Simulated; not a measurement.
## Electron–phonon scattering in CaSn (Cmcm)

Wanted: the electron–phonon coupling λ, α²F(ω) and the phonon-limited resistivity of CaSn (Cmcm), on meshes from cheap to dear.

Calculated with an electronic-structure code; DFT PBEsol, scalar-relativistic, plane waves, PAW; PAW set soft_1.

## 1. Starting point

It takes space group Cmcm (No. 63, orthorhombic). The conventional cell has a = 4.828 Å, b = 11.507 Å, c = 4.383 Å, α = 90.00°, β = 90.00°, γ = 90.00°. Nearest to Ca lie 7 Sn at 3.25 to 3.48 Å. Nearest to Sn lie 2 Sn at 2.93 Å and 7 Ca at 3.25 to 3.48 Å. Farther neighbours are not listed.

## 2. Relaxation

Lattice constant and positions set the bands and the force constants, so the cell is relaxed first.

Contents of input.yaml:

```yaml
crystal:
  lattice:
    - [2.4137587036, -5.7536516561, 0.0]
    - [2.4137587036, 5.7536516561, 0.0]
    - [0.0, 0.0, 4.38320957]
  atoms:
    - { symbol: Ca, position: [0.1333139, 0.8666861, 0.25] }
    - { symbol: Ca, position: [0.8666861, 0.1333139, 0.75] }
    - { symbol: Sn, position: [0.4156536, 0.5843464, 0.25] }
    - { symbol: Sn, position: [0.5843464, 0.4156536, 0.75] }
kpoints:
  mp_grid: { grid: [8, 8, 8] }
hamiltonian:
  xc: pbesol
  pseudopotentials: { kind: paw, paw: { folder: soft_1 }, xc_functional: pbe }
scf:
  occupations: { method: gaussian, width: 0.1 }
output:
  forces: true
  stress: true
  eigenvalues: true
relax:
  adjacent_minimum: "off"
  f_tol: 0.005
  max_steps: 80
  cell: { stress_tol: 0.05 }
```

On the command line:

```bash
$ dft run input.yaml --threads 16 --pin off --max-ram 92160MiB --backend cuda --events-out ev --progress --plain --runs-dir out --max-vram 78GiB
```

Numbers of over 12 decimals in the logs are rounded to 6 here.

The program printed:

```text
Engine: dft, aarch64-unknown-linux-gnu
Pseudopotentials: kind: paw
Pseudopotential: Ca, paw, valence charge 10, recommended cutoff 420 eV (normal), soft_1/Ca.paw
Pseudopotential: Sn, paw, valence charge 14, recommended cutoff 420 eV (normal), soft_1/Sn.paw
Functional definition: PBEsol
  exchange = pbesol_x
  correlation = pbesol_c
[...]
Crystal: 4 atoms, lattice volume = 121.747 Å³
Basis set: ecut = 420 eV, 2373 PW (Γ), exchange–correlation on 90×90×60 points (8 copies of the dense FFT grid, shifted against one another)
Bands: 29, of which v1, the nominal top of the filled ones, is band 24 counted from 1 (23 counted from 0)
Symmetry: 8 space group operations
Space group: Cmcm (ITA 63), of the structure as read, at distance tolerance 5.0e-5 Å
k-points: 105 of 512
Non-local potential: Ca, projectors of the file, l = 0: 3, l = 1: 2, l = 2: 2
Non-local potential: Sn, projectors of the file, l = 0: 2, l = 1: 2, l = 2: 2, l = 3: 1
PAW form: soft (Blöchl's): semilocal exchange-correlation on the pseudo side does not see the compensation charge
PAW frozen core: Ca, regenerated for the run's functional, and the local potential with it (the file was generated under x = pbe(κ = 0.804, μ = 0.219515), c = pbe(β = 0.066725))
PAW frozen core: Sn, regenerated for the run's functional, and the local potential with it (the file was generated under x = pbe(κ = 0.804, μ = 0.219515), c = pbe(β = 0.066725))
PAW one-centre angular grid: Ca, 110 points (default); XC on 64 Gauss nodes
PAW one-centre angular grid: Sn, 590 points (default); XC on 64 Gauss nodes
Initial density: superposition of atomic densities (chi_scale 0.1, normalization cell, long waves kept (reshape's long-wave potential 0.01 eV rms))
Initial wavefunctions: pseudopotential atomic-orbital guess
[...]
Functional: x = pbesol(κ = 0.804, μ = 0.123457), c = pbesol(β = 0.046)
SCF iter   1: F=—  HF=-15491.612602 eV  |F-HF|=—  |Δ(HF+E_count)|=         —  Δρ=4.26e-2  dr2=4.93e0  ethr=3.10e-3  ⟨swp⟩=10.9  Hψ=18279  notcnv=0
preconditioner: auto → Kerker (q_TF=auto, 2.336 Å⁻¹)  [metal: Δε(μ)=0.017 eV  Ē_g=14.145 eV  σ=0.100 eV  W_gap=0.09  n_scr=26 (ndim 8)  ℏωp=19.0 eV  f_vac=0.000  D(μ)=2.66/eV (n_scr^D=12)]
SCF iter   2: F=—  HF=-15490.302041 eV  |F-HF|=—  |Δ(HF+E_count)|=    1.31e0  Δρ=2.04e-2  dr2=1.20e0  ethr=3.10e-3  ⟨swp⟩=4.0  Hψ=6921  notcnv=0
[...]
SCF iter   9: F=-15489.930711 eV  HF=-15489.930711 eV  |F-HF|=1.61e-8  |Δ(HF+E_count)|=   5.40e-8  Δρ=3.93e-6  dr2=3.24e-8  ethr=2.08e-10  ⟨swp⟩=9.8  Hψ=20664  notcnv=0
SCF 1 converged in 9 iterations: F = -15489.930711 eV  dr2 = 3.24e-8
  greatest PAW one-centre occupation: 0.995 electrons in one spin orbital (limit 2), on the Ca atom at site 1 (counted from 0), in its partial waves of l = 0
relax step   1: F+E_penalty+E_count = -15489.93071106 eV  Δ(F+E_penalty+E_count) = +0.000e0 eV  max|allowed force component| = 4.022e-2 eV/Å  Δτ_max = 0.0000 Å  P = -1.371 GPa  Ω = 121.747 Å³  (9 SCF iters, dr2 threshold 1.00e-7 eV, accepted)
[...]
Crystal: 4 atoms, lattice volume = 116.945 Å³
Basis set: ecut = 420 eV, 2279 PW (Γ), exchange–correlation on 90×90×60 points (8 copies of the dense FFT grid, shifted against one another)
[...]
iter 1 solved again at ethr=3.09e-5 eV; its pass at ethr=3.10e-3 eV (dr2=1.48e-2 eV) is discarded
SCF iter   1: F=—  HF=-15489.956692 eV  |F-HF|=—  |Δ(HF+E_count)|=         —  Δρ=2.07e-3  dr2=1.59e-2  ethr=3.09e-5  ⟨swp⟩=1.5  Hψ=19680  notcnv=0
preconditioner: auto → Kerker (q_TF=auto, 2.352 Å⁻¹)  [metal: Δε(μ)=0.016 eV  Ē_g=18.516 eV  σ=0.100 eV  W_gap=0.09  n_scr=26 (ndim 8)  ℏωp=22.8 eV  f_vac=0.000  D(μ)=1.86/eV (n_scr^D=8)]
SCF iter   2: F=—  HF=-15489.953561 eV  |F-HF|=—  |Δ(HF+E_count)|=   3.13e-3  Δρ=1.28e-3  dr2=6.36e-3  ethr=3.09e-5  ⟨swp⟩=1.8  Hψ=3213  notcnv=0
[...]
SCF iter   6: F=-15489.951754 eV  HF=-15489.951754 eV  |F-HF|=2.11e-8  |Δ(HF+E_count)|=   1.82e-7  Δρ=6.68e-6  dr2=7.09e-8  ethr=8.33e-10  ⟨swp⟩=8.7  Hψ=18608  notcnv=0
SCF 2 converged in 6 iterations: F = -15489.951754 eV  dr2 = 7.09e-8
relax step   2: F+E_penalty+E_count = -15489.95175413 eV  Δ(F+E_penalty+E_count) = -2.104e-2 eV  max|allowed force component| = 3.818e-2 eV/Å  Δτ_max = 0.0181 Å  P = +0.115 GPa  Ω = 116.945 Å³  energy of the carried Pulay correction = +1.270e-4 eV  (6 SCF iters, dr2 threshold 4.00e-7 eV, accepted)
[...]
Crystal: 4 atoms, lattice volume = 117.360 Å³
[...]
iter 1 solved again at ethr=2.03e-6 eV; its pass at ethr=3.10e-3 eV (dr2=9.72e-4 eV) is discarded
[...]
SCF iter   6: F=-15489.952402 eV  HF=-15489.952402 eV  |F-HF|=9.17e-10  |Δ(HF+E_count)|=   1.32e-8  Δρ=2.96e-6  dr2=1.30e-8  ethr=2.11e-10  ⟨swp⟩=7.3  Hψ=16030  notcnv=0
SCF 3 converged in 6 iterations: F = -15489.952402 eV  dr2 = 1.30e-8
  greatest PAW one-centre occupation: 0.995 electrons in one spin orbital (limit 2), on the Ca atom at site 0 (counted from 0), in its partial waves of l = 0
relax step   3: F+E_penalty+E_count = -15489.95240151 eV  Δ(F+E_penalty+E_count) = -6.474e-4 eV  max|allowed force component| = 5.944e-3 eV/Å  Δτ_max = 0.0078 Å  P = -0.004 GPa  Ω = 117.360 Å³  energy of the carried Pulay correction = +1.158e-4 eV  (6 SCF iters, dr2 threshold 1.01e-7 eV, accepted)
[...]
relax step   4: F+E_penalty+E_count = -15489.95241278 eV  Δ(F+E_penalty+E_count) = -1.127e-5 eV  max|allowed force component| = 4.940e-3 eV/Å  Δτ_max = 0.0009 Å  P = -0.009 GPa  Ω = 117.352 Å³  energy of the carried Pulay correction = +1.160e-4 eV  (6 SCF iters, dr2 threshold 2.21e-9 eV, accepted)
[...]
iter 1 solved again at ethr=4.46e-8 eV; its pass at ethr=3.10e-3 eV (dr2=2.14e-5 eV) is discarded
SCF iter   1: F=—  HF=-15489.952159 eV  |F-HF|=—  |Δ(HF+E_count)|=         —  Δρ=1.94e-5  dr2=1.25e-7  ethr=4.46e-8  ⟨swp⟩=4.1  Hψ=27321  notcnv=0
[...]
SCF iter   2: F=—  HF=-15489.952302 eV  |F-HF|=—  |Δ(HF+E_count)|=   1.43e-4  Δρ=9.73e-6  dr2=3.06e-8  ethr=2.61e-10  ⟨swp⟩=2.4  Hψ=5429  notcnv=0
SCF iter   3: F=—  HF=-15489.952302 eV  |F-HF|=—  |Δ(HF+E_count)|=   7.03e-9  Δρ=1.79e-6  dr2=1.17e-9  ethr=6.37e-11  ⟨swp⟩=2.0  Hψ=4542  notcnv=0
SCF iter   4: F=—  HF=-15489.952302 eV  |F-HF|=—  |Δ(HF+E_count)|=  2.98e-10  Δρ=3.19e-7  dr2=1.05e-10  ethr=2.43e-12  ⟨swp⟩=2.0  Hψ=4742  notcnv=0
SCF iter   5: F=-15489.952302 eV  HF=-15489.952302 eV  |F-HF|=0.00e0  |Δ(HF+E_count)|=  3.64e-12  Δρ=4.50e-8  dr2=5.70e-12  ethr=1.00e-12  ⟨swp⟩=7.4  Hψ=14977  notcnv=0
SCF 5 converged in 5 iterations: F = -15489.952302 eV  dr2 = 5.70e-12
relax step   5: F+E_penalty+E_count = -15489.95230236 eV  Δ(F+E_penalty+E_count) = +1.104e-4 eV  max|allowed force component| = 4.902e-3 eV/Å  Δτ_max = 0.0000 Å  P = -0.009 GPa  Ω = 117.352 Å³  stress off target by 1.35e-2 GPa  SCF on the basis re-selected at this cell (its energy is not comparable with the rows above)  (5 SCF iters)
basis re-selected at this cell: Δ(F+E_penalty+E_count) = +1.104e-4 eV, ΔP = -0.000 GPa vs the last step (what re-selecting the basis moved, of the pressure what is left beyond the Pulay correction that the steps carried, after the strain that the cell walked since its last selection, with what the two solves' SCF thresholds leave and, on support functions, any second-order correction that the steps lacked; it is no m [...]
SCF converged after 5 iterations
Free energy (F): -15489.952302 eV
Harris-Foulkes:  -15489.952302 eV  (|F-HF|=0.00e0)
Internal energy: -15489.942977 eV  (E = F + TS)
E sigma→0 (E₀):  -15489.947640 eV
Entropy (-TS):   -0.009325 eV (-2.331 meV/atom)
Fermi energy:    8.695964 eV
--- Per-component energies (eV) ---
  E_band       = -481.519833
  E_kinetic    = 846.919347
  E_local      = -3887.944816  (includes V_loc(G=0)·N_el)
  E_nonlocal   = 475.717292
  E_hartree    = 1677.510265
  E_xc         = -503.479653
  E_vxc        = -478.070870  (∫ρ·V_xc dr)
  E_paw        = -10279.635837  (= ΣΔE_a)
  E_vpaw       = -793.161920  (= ΣTr[D̂ρ^β])
  E_aug_tail   = 0.000577  (compensation charges beyond the density's cutoff)
  E_ewald      = -3819.837419
  E_core_change = 0.807268  (= ΣΔE_core)
  E_smearing   = -0.009325  (= −TS)
  E_closure    = -0.000000  (closes the sum)
  Σ components = -15489.952302   (vs F -15489.952302, Δ=0.00e0)
--- Forces (eV/Å), atoms counted from 1 ---
  atom   1  Ca     0.00000000    -0.00032765     0.00000000
  atom   2  Ca     0.00000000     0.00032765    -0.00000000
  atom   3  Sn     0.00000000    -0.00490177    -0.00000000
  atom   4  Sn     0.00000000     0.00490177     0.00000000
  max |Σ_I F_I| component: 0.00e0 eV/Å
--- Stress (GPa, compression-positive) ---
       -0.002413       0.000000      -0.000000
        0.000000      -0.013519       0.000000
       -0.000000       0.000000      -0.012125
  P = ⅓ Tr σ = -0.0094 GPa (-0.094 kbar)
--- Band table (eV; the first three rows and the last of 105) ---
  k-point 0: bands = [... 20 lower, 6.1384, 7.2197, 7.6354, 8.8531, 9.3745, 9.5844, 10.8745, 11.6425, ... 1 higher]
  k-point 1: bands = [... 20 lower, 6.2436, 6.7274, 7.2502, 9.1412, 9.5831, 9.6740, 10.5893, 10.8484, ... 1 higher]
  k-point 2: bands = [... 20 lower, 5.8754, 6.5212, 7.3469, 8.6637, 9.0083, 9.7814, 10.3702, 10.7431, ... 1 higher]
  k-point 104: bands = [... 20 lower, 5.1348, 5.1348, 8.0029, 8.0029, 9.6565, 9.6565, 11.2821, 11.2821, ... 1 higher]
--- Relaxed structure (4 steps of the walk, 4 accepted, 1 SCFs on fresh bases) ---
  F+E_penalty+E_count = -15489.95230236 eV   max|allowed force component| = 4.902e-3 eV/Å   (the final SCF, on the basis selected at the relaxed cell)
  cell:  # Å, volume = 117.3525 Å³
    - [2.369978, -5.720890, 0]
    - [2.369978, 5.720890, 0]
    - [0, 0, 4.327674]
  atoms:
    - { symbol: Ca, position: [0.134145, 0.865855, 0.250000] }
    - { symbol: Ca, position: [0.865855, 0.134145, 0.750000] }
    - { symbol: Sn, position: [0.414825, 0.585175, 0.250000] }
    - { symbol: Sn, position: [0.585175, 0.414825, 0.750000] }
```

Elapsed: 4.5 s, on 1 × NVIDIA GB200 with 16 threads of Arm Neoverse V2, shared host; peak memory 1.1 GiB; 16 s of CPU time.

Relaxation path:

```tsv
step	energy less that of the first step (eV)	largest force component (eV/Å)	pressure (GPa)	volume (Å³)
1	0.0000	0.0402	-1.37	121.75
2	-0.0210	0.0382	0.12	116.95
3	-0.0217	0.0059	0.00	117.36
4	-0.0217	0.0049	-0.01	117.35
5*	-0.0216	0.0049	-0.01	117.35
```

Relaxation steps marked * repeat the geometry before them on a plane-wave basis chosen anew for their cell, so energy and pressure can jump there.

The run keeps the 8 symmetry operations that it works with, so distortions that break them were not tested.

```tsv
conventional cell, symmetrised	before	after	change
a (Å)	4.828	4.740	-1.8 %
b (Å)	11.507	11.442	-0.6 %
c (Å)	4.383	4.328	-1.3 %
volume (Å³/atom)	30.44	29.34	-3.6 %
```

The relaxed structure:

```xyz
4
Lattice="2.3700 -5.7209 0.0000 2.3700 5.7209 0.0000 0.0000 0.0000 4.3277" Properties=species:S:1:pos:R:3 pbc="T T T"
Ca    2.3700    4.1860    1.0819
Ca    2.3700   -4.1860    3.2458
Sn    2.3700    0.9746    1.0819
Sn    2.3700   -0.9746    3.2458
```

Numbers from this step:

* pressure: -0.009352 GPa
* volume per atom: 29.34 Å³/atom
* metallic on mesh: yes
* gap on the k-mesh: 0 eV

The largest force is now 0.0049 eV/Å and the largest stress component 0.014 GPa.

## 3. Tight relaxation

Residual forces and stress shift phonon frequencies, so the cell is relaxed again, with tight thresholds and the mesh and smearing of this input.

input.yaml, the sections that differ from step 2:

```yaml
crystal:
  lattice:
    - [2.3699775419, -5.7208900214, 0.0]
    - [2.3699775419, 5.7208900214, 0.0]
    - [0.0, 0.0, 4.3276738103]
  atoms:
    - { symbol: Ca, position: [0.1341453001, 0.8658546999, 0.25] }
    - { symbol: Ca, position: [0.8658546999, 0.1341453001, 0.75] }
    - { symbol: Sn, position: [0.4148247413, 0.5851752587, 0.25] }
    - { symbol: Sn, position: [0.5851752587, 0.4148247413, 0.75] }
kpoints:
  mp_grid: { grid: [6, 6, 6] }
scf:
  occupations: { method: methfessel_paxton, width: 0.2 }
relax:
  adjacent_minimum: "off"
  f_tol: 0.001
  max_steps: 60
  cell: { stress_tol: 0.01 }
# hamiltonian, output: as in step 2
```

The program printed:

```text
[the first part of the log is left out]
  E_aug_tail   = 0.000578  (compensation charges beyond the density's cutoff)
  E_ewald      = -3819.759529
  E_core_change = 0.807268  (= ΣΔE_core)
  E_smearing   = -0.001578  (= −TS)
  E_closure    = 0.000000  (closes the sum)
  Σ components = -15489.941324   (vs F -15489.941324, Δ=0.00e0)
--- Forces (eV/Å), atoms counted from 1 ---
  atom   1  Ca     0.00000000     0.00013669     0.00000000
  atom   2  Ca     0.00000000    -0.00013669     0.00000000
[...]
P = ⅓ Tr σ = -0.0015 GPa (-0.015 kbar)
--- Band table (eV; the first three rows and the last of 52) ---
[...]
--- Relaxed structure (4 steps of the walk, 4 accepted, 1 SCFs on fresh bases) ---
[...]
cell:  # Å, volume = 117.3626 Å³
    - [2.363484, -5.721107, 0.0]
    - [2.363484, 5.721107, 0.0]
    - [0.0, 0.0, 4.339775]
  atoms:
    - { symbol: Ca, position: [0.134444, 0.865556, 0.250000] }
    - { symbol: Ca, position: [0.865556, 0.134444, 0.75] }
    - { symbol: Sn, position: [0.415082, 0.584918, 0.250000] }
    - { symbol: Sn, position: [0.584918, 0.415082, 0.75] }
```

Wall time 3.6 s (1 × NVIDIA GB200 with 16 threads); peak memory 1.1 GiB.

Step by step:

```tsv
step	energy less that of the first step (eV)	largest force component (eV/Å)	pressure (GPa)	volume (Å³)
1	0.0000	0.0104	0.01	117.35
2	-0.0003	0.0064	0.00	117.37
3	-0.0003	0.0034	-0.01	117.37
4	-0.0003	0.0001	0.00	117.36
5	-0.0003	0.0001	0.00	117.36
```

The log counts 1 steps on a newly chosen plane-wave basis, not all of them marked here; energy and pressure can jump at such steps.

```tsv
conventional cell, symmetrised	before	after	change
a (Å)	4.740	4.727	-0.3 %
b (Å)	11.442	11.442	+0.0 %
c (Å)	4.328	4.340	+0.3 %
volume (Å³/atom)	29.34	29.34	+0.0 %
```

The relaxed structure:

```xyz
4
Lattice="2.3635 -5.7211 0.0000 2.3635 5.7211 0.0000 0.0000 0.0000 4.3398" Properties=species:S:1:pos:R:3 pbc="T T T"
Ca    2.3635    4.1828    1.0849
Ca    2.3635   -4.1828    3.2548
Sn    2.3635    0.9717    1.0849
Sn    2.3635   -0.9717    3.2548
```

This step gave:

```
pressure : -0.001520 GPa
```

The largest force is now 1.4e-4 eV/Å and the largest stress component 0.0020 GPa, small enough for phonons.

[end of part 1 of 2]

[Logs are printed without paths, hosts, clocks, repeated set-up lines and the standing remarks that a program may print on its own settings, such as how far it seeks lower states.]

[Hosts, paths, dates, database ids (printed as entryN), source tags and the programs' standing remarks are cut or masked in the printed files.]
